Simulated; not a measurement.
# V_Cl in AgCl (Fm-3m), charge +1, part 2 of 2

Wanted: the geometry of V_Cl at charge +1 in AgCl (Fm-3m), and the states that it brings. We take a cell of 54 host atoms with 1 Cl taken out.

Plane-wave PAW DFT, r2SCAN; relaxation and single points of a defect supercell at fixed charge in a uniform background.

So far: The starting structure; Geometry, r2SCAN.

### 3. Single point on the relaxed structure

Level of this step: plane-wave PAW DFT, r2SCAN; single point of a charged defect supercell on the structure relaxed with r2SCAN; PAW set soft_1.

Defect states can disperse in a cell of this size, so the energy is taken again at a 2×2×2 shifted mesh, on the relaxed structure. This run also reports how far each state near the gap is spread.

The sampling is now a 2×2×2 shifted mesh.

Contents of qp1.point/input.yaml:

```yaml
crystal:
  checkpoint: "../qp1.relax.run"
  host: checkpoint
total_charge: 1
basis:
  ecutwfc: 500
  xc_grid: 2
hamiltonian:
  xc: r2scan
  pseudopotentials: { kind: paw, paw: { folder: soft_1 } }
kpoints:
  mp_grid: { grid: [2, 2, 2], shift: [0.5, 0.5, 0.5] }
scf:
  occupations: { method: fermi_dirac, width: 0.01 }
  max_iter: 60
output:
  forces: true
  eigenvalues: true
  charged_corrections:
    epsilon: 5.33
    static_epsilon: 16.41
    defect_position: [0.5, 0.5, 0.5]
  eigenstates: { localisation: true }
  populations: true
  band_densities: [{ bands: [v1, v1] }, { bands: [c1, c1] }]
  write_density: true
  write_potential: true
  volumetric_format: npy
checkpoint:
  read: "../qp1.relax.run"
  write: "../qp1.point.run"
  compress: false
  write_wavefunctions: false
  write_every: 100000
```

Command:

```sh
$ dft run input.yaml --threads 4 --pin off --max-ram 15073MiB --backend cpu --events-out ev --progress --plain --runs-dir out
```

Numbers of over 12 decimals in the logs are rounded to 6 here.

Output:

```text
[...]
crystal.checkpoint: the structure is that of <dir>, a `relax` run, at its step 3: its result, under r2scan at a charge of 1 e; 53 atoms read, 0 with a starting moment; crystal.structure_sha256 for this input is
[...]
Crystal: 53 atoms, lattice volume = 1151.026 Å³
Basis set: ecut = 500 eV, 29123 PW (Γ), exchange–correlation on 180×180×180 points (8 copies of the dense FFT grid, shifted against one another)
Bands: 417, of which v1, the nominal top of the filled ones, is band 347 counted from 1 (346 counted from 0)
Symmetry: 1 space group operations
[...]
k-points: 4 of 8 (time reversal used)
[...]
Stability of the state it starts from, as read at its close in the unpolarized treatment: not read negative (Ritz values of 1 − χ₀K, real part plus size of imaginary part, from 0.99 to 1.6, by its mixing steps under no symmetry)
[...]
SCF iter   7: F=-233520.060399 eV  HF=-233520.060399 eV  |F-HF|=3.06e-9  |Δ(HF+E_count)|=   1.33e-8  Δρ=8.73e-7  dr2=1.29e-8  dr2_τ=5.29e-10  ethr=1.44e-11  ⟨swp⟩=10.8  Hψ=10861  notcnv=0
SCF 1 converged in 7 iterations: F = -233520.060399 eV  dr2 = 1.29e-8
[...]
SCF converged after 7 iterations
Free energy (F): -233520.060399 eV
[...]
Internal energy: -233520.060399 eV  (E = F + TS)
E sigma→0 (E₀):  -233520.060399 eV
Fermi energy:    8.298465 eV
[...]
--- Forces (eV/Å), atoms counted from 1 ---
  atom   1  Ag     0.00070682    -0.00049586    -0.00162998
  atom   2  Cl    -0.00400123    -0.00119081    -0.00440945
  [... 9 atoms left out ...]
  atom  12  Cl     0.00074300     0.00215069    -0.00003936
  [... 9 atoms left out ...]
  atom  22  Cl    -0.00036512     0.00510312     0.00120349
  [... 3 atoms left out ...]
  atom  26  Cl     0.00076320     0.00310607     0.00343636
  [... 1 atom left out ...]
  atom  28  Ag    -0.00373939    -0.00687125    -0.00870755
  [... 3 atoms left out ...]
  atom  32  Ag    -0.00461172    -0.00685253    -0.00515113
  [... 1 atom left out ...]
  atom  34  Ag     0.00687627     0.00511959     0.00226817
  [... 9 atoms left out ...]
  atom  44  Ag    -0.00608919    -0.00510437    -0.00428663
  atom  45  Cl    -0.00485899     0.00046675    -0.00019994
  atom  46  Ag     0.00668331     0.00882717     0.00683143
  [... 3 atoms left out ...]
  atom  50  Ag     0.00698609     0.00448081     0.00566016
  [... 3 atoms left out ...]
  max |Σ_I F_I| component: 3.17e-3 eV/Å
--- Charged-cell corrections in eV (Makov–Payne, q = +1.000 e, ε = 5.330 of the electrons, 16.410 with the ions) ---
[...]
E_corr1          = +0.372282  (monopole, q²α_M/2εL)
  F Makov-Payne    = n/a  (the rows are of the electrons' constant alone; dft place-levels tells what screens the charge)
[...]
--- Band table (eV) ---
[...]
[... further k-points left out ...]
--- Löwdin populations: 53 sites ---
  site symbol       q [e]
     0     Ag     18.3911
     1     Cl      7.5162
  [... 9 atoms left out ...]
    11     Cl      7.5111
  [... 9 atoms left out ...]
    21     Cl      7.5115
  [... 3 atoms left out ...]
    25     Cl      7.5120
  [... 1 atom left out ...]
    27     Ag     18.3963
  [... 3 atoms left out ...]
    31     Ag     18.3962
  [... 1 atom left out ...]
    33     Ag     18.3962
  [... 9 atoms left out ...]
    43     Ag     18.3962
    44     Cl      7.5111
    45     Ag     18.3963
  [... 3 atoms left out ...]
    49     Ag     18.3963
  [... 3 atoms left out ...]
  spilling = 0.002803 (of n_electrons = 694.000000)
--- Band densities, each state counted as filled ---
  window                                       electrons  max residual (eV)  cut levels
  bands: [v1, v1]                               2.000000             1.9e-9           1
  bands: [c1, c1]                               2.000000             2.7e-4           0
```

Elapsed: 3.7 min, on 4 threads of Arm Neoverse V2, shared host; peak memory 9.6 GiB.

Under r2SCAN at a 2×2×2 shifted mesh the largest force component on this structure is 0.01 eV/Å.

States next to the filling edge at the first k-point, on the run's own zero (eigenstates.tsv). The participation number counts the atoms that a state is spread over, of 53; bands count from 0.

```
spin  band  energy (eV)  occupation  participation  largest share on  share
both   341        7.345        2.00           44.4              Ag42   0.03
both   342        7.411        2.00           47.1              Ag52   0.04
both   343        7.414        2.00           47.1              Ag27   0.04
both   344        7.465        2.00           46.0              Ag38   0.03
both   345        7.479        2.00           42.0              Ag17   0.03
both   346        7.479        2.00           41.9              Ag52   0.03
both   347        9.109        0.00           40.3              Ag28   0.05
both   348       10.499        0.00           29.1              Ag28   0.07
both   349       10.955        0.00           40.7              Ag34   0.04
both   350       11.197        0.00           35.0              Ag42   0.05
both   351       11.199        0.00           35.0              Ag25   0.06
```

Under r2SCAN at the first k-point of a 2×2×2 shifted mesh, the highest filled state is spread over 42 of 53 atoms, and the lowest empty one, 1.63 eV above it, is spread over 40 of 53 atoms.

Valence electrons by atom (Löwdin), nearest atoms first, with the excess over far atoms of the same element, which can also hold differences between inequivalent host sites (the log counts sites from 0):

```
atom  distance from the centre (Å)  electrons  excess
Ag28                          2.80     18.396   0.006
Ag46                          2.81     18.396   0.006
Ag34                          2.81     18.396   0.006
Ag32                          2.81     18.396   0.006
Ag44                          2.81     18.396   0.006
Ag50                          2.81     18.396   0.006
Cl45                          3.79      7.511  -0.011
Cl22                          3.81      7.511  -0.011
```

Smooth density of the highest filled band in the ac plane at fractional y = 0.500, through the centre, with atoms of Cl within 0.45 Å of it.

Values in units of 1e-2 Å⁻³, 13 rows by 16 columns, each cell a mean:
```
0.0 0.0 0.0 0.0 0.0 0.0 0.1 0.2 0.0 0.0 0.0 0.1 0.3 0.1 0.0 0.0
0.0 0.2 0.4 0.1 0.0 0.0 0.3 1.0 0.2 0.0 0.0 0.2 1.1 0.6 0.1 0.0
0.0 0.0 0.2 0.4 0.1 0.0 0.0 0.2 0.8 0.4 0.0 0.0 0.2 0.7 1.0 0.1
0.0 0.0 0.0 0.2 0.1 0.0 0.0 0.0 0.3 0.3 0.0 0.0 0.0 0.1 0.3 0.1
0.0 0.1 0.0 0.0 0.0 0.0 0.0 0.0 0.0 0.0 0.0 0.0 0.0 0.0 0.0 0.0
0.1 0.5 0.6 0.0 0.0 0.0 0.0 0.0 0.0 0.0 0.0 0.3 0.9 0.2 0.0 0.0
0.0 0.2 0.4 0.8 0.2 0.0 0.0 0.0 0.0 0.0 0.0 0.1 0.4 0.5 0.5 0.0
0.0 0.0 0.1 0.6 0.3 0.0 0.0 0.0 0.0 0.0 0.0 0.0 0.0 0.3 0.5 0.1
0.0 0.0 0.0 0.0 0.0 0.0 0.0 0.0 0.0 0.0 0.0 0.0 0.0 0.0 0.0 0.0
0.1 0.5 0.4 0.0 0.0 0.0 0.3 0.7 0.1 0.0 0.0 0.1 0.3 0.1 0.0 0.0
0.0 0.6 0.9 0.5 0.1 0.0 0.1 0.6 0.4 0.2 0.0 0.1 0.4 0.3 0.2 0.0
0.0 0.0 0.3 1.2 0.4 0.0 0.0 0.1 0.7 0.5 0.0 0.0 0.1 0.3 0.3 0.0
0.0 0.0 0.0 0.1 0.1 0.0 0.0 0.0 0.0 0.1 0.0 0.0 0.0 0.0 0.0 0.0
```
Columns run along a (11.8 Å), rows up along c (11.8 Å). Atoms in or near the plane, at fractional coordinates: Cl at (0.17, 0.17), Cl at (0.17, 0.50), Cl at (0.18, 0.82), Cl at (0.50, 0.18), Cl at (0.50, 0.83), Cl at (0.83, 0.17), Cl at (0.82, 0.50), Cl at (0.83, 0.83).

Smooth density of the lowest empty band in the ac plane at fractional y = 0.500, through the centre, with atoms of Cl within 0.45 Å of it.

Ten steps, logarithmic in the rise over the least value, from '0' (0.02 × 1e-2 Å⁻³) to '9' (1.91 × 1e-2 Å⁻³), each cell a mean:
```
555443333333345555555432212234455
555553222332124555555432133213445
445676421222025666444431267642234
334576775022127876533432267665223
332257998324325899841233136777512
332127998435553589851133212466422
333211454246776544430123332111112
333222334567888776544332233333333
432002356778888888776531012344444
443234236788899999887641343245555
554568754678999999988752688545555
555677996478899999998864699766555
555566898357889999999876379876555
555543676346788999999887535765445
555543112035678889998887653111134
444443321234556778888877654321233
322222333332223456777765322222333
211332123332036764466653466511233
213676521232037998534541699962123
322576762133325778841331489875223
432256774134444567750122146677544
443224664124555566531123211467654
554432121134555555543233332235555
555443222234455555554433333334455
```
Columns run along a (11.8 Å), rows up along c (11.8 Å). Atoms in or near the plane, at fractional coordinates: Cl at (0.17, 0.17), Cl at (0.17, 0.50), Cl at (0.18, 0.82), Cl at (0.50, 0.18), Cl at (0.50, 0.83), Cl at (0.83, 0.17), Cl at (0.82, 0.50), Cl at (0.83, 0.83).

Valence density in the ac plane at fractional y = 0.500, through the centre, with atoms of Cl within 0.45 Å of it. It is the smooth field of the valence electrons, not physical close to the nuclei.

Values in e/Å³, 13 rows by 16 columns, each cell a mean:
```
0.1 0.2 0.2 0.1 0.1 0.1 0.2 0.2 0.1 0.1 0.1 0.1 0.3 0.2 0.1 0.1
0.1 0.7 1.3 0.8 0.1 0.1 0.5 1.4 1.0 0.2 0.1 0.2 1.2 1.2 0.5 0.1
0.1 0.3 1.2 1.4 0.6 0.1 0.2 1.1 1.4 0.8 0.1 0.1 0.7 1.3 1.2 0.2
0.1 0.1 0.2 0.6 0.3 0.1 0.1 0.2 0.5 0.4 0.1 0.1 0.1 0.3 0.4 0.1
0.1 0.1 0.1 0.1 0.1 0.0 0.0 0.0 0.0 0.1 0.1 0.1 0.1 0.1 0.1 0.1
0.1 0.7 1.1 0.5 0.1 0.0 0.0 0.0 0.0 0.0 0.1 0.3 1.1 0.8 0.2 0.1
0.1 0.5 1.3 1.4 0.4 0.1 0.0 0.0 0.0 0.0 0.0 0.2 1.2 1.3 0.9 0.1
0.1 0.1 0.4 0.8 0.4 0.1 0.0 0.0 0.0 0.0 0.0 0.1 0.2 0.8 0.6 0.1
0.1 0.1 0.1 0.1 0.1 0.1 0.1 0.1 0.0 0.0 0.0 0.1 0.1 0.1 0.1 0.1
0.1 0.5 0.6 0.2 0.1 0.1 0.4 0.9 0.5 0.1 0.1 0.2 0.7 0.5 0.1 0.1
0.1 0.9 1.3 1.1 0.2 0.1 0.4 1.4 1.3 0.6 0.1 0.2 1.3 1.2 0.8 0.1
0.1 0.2 0.9 1.2 0.4 0.1 0.1 0.5 1.1 0.7 0.1 0.1 0.4 1.1 0.9 0.2
0.1 0.1 0.1 0.2 0.1 0.1 0.1 0.1 0.1 0.1 0.1 0.1 0.1 0.1 0.2 0.1
```
Columns run along a (11.8 Å), rows up along c (11.8 Å). Atoms in or near the plane, at fractional coordinates: Cl at (0.17, 0.17), Cl at (0.17, 0.50), Cl at (0.18, 0.82), Cl at (0.50, 0.18), Cl at (0.50, 0.83), Cl at (0.83, 0.17), Cl at (0.82, 0.50), Cl at (0.83, 0.83).

From the caveats of place-levels on the r2SCAN run of this state at a 2×2×2 shifted mesh, each cut to its opening words:

- charge +1: it parts from the run at its places by a charge that spreads by about 2.2 Å along one vector (1.7 Å or more is wide), by its potential at epsilon 5.33, taken [...]
- charge +1: its alignment with the host at atomic sites is doubtful: the cell is too small to show whether the defect's potential has decayed: take a larger one

### 4. Summary of results

| Item | Value |
| --- | --- |
| charge | +1 |
| total moment | none, the run has no spin polarisation |
| energy gained in the first finished relaxation of this state as set up | 0.33 eV, from the randomly displaced start |
| largest displacement from the ideal sites | 0.13 Å |
| atoms nearest to the centre | Ag 2.80, Ag 2.81, Ag 2.81, Ag 2.81, Ag 2.81, Ag 2.81 Å |
| highest filled state at the first k-point | spread over 42 of 53 atoms |
| lowest empty state at the first k-point | 1.63 eV above it, spread over 40 of 53 atoms |

At charge +1 the cell relaxes by 0.33 eV from its start (a figure that depends in part on that start) in its first finished relaxation; after the last one (r2SCAN) atoms stand up to 0.13 Å from the ideal sites; at the first k-point the highest filled state is spread over 42 of 53 atoms and the lowest empty one lies 1.63 eV above it. place-levels (r2SCAN) holds charge +1 at 0 μB, and puts (+1/0) at 0.54 eV (no change of the lowest state) above the valence top, with a gap of 1.47 eV. The energy fell by 0.332 eV from the randomly displaced start; against the sites as typed, Cl45 ends farthest off, by 0.13 Å, once the mean shift is taken out. Against a neutral run at the same places, place-levels reads the difference in charge as wide (2.18 Å where it is widest against the cell, wide from 1.66 Å); the carrier so read can be that of either run. Limits: r2SCAN makes the gap too small and tends to spread out bound carriers; spin–orbit coupling, which can matter with heavy atoms, is left out.

[Logs are printed without paths, hosts, clocks, repeated set-up lines and the standing remarks that a program may print on its own settings, such as how far it seeks lower states.]

[Hosts, paths, dates, database ids (printed as entryN), source tags and the programs' standing remarks are cut or masked in the printed files.]

[A defect's name tells the site on which it was built; relaxed atoms can leave that site.]

[For some hosts the program warned that the k-mesh of the response run may be too coarse for force constants and the static dielectric constant; such warnings are not shown here.]
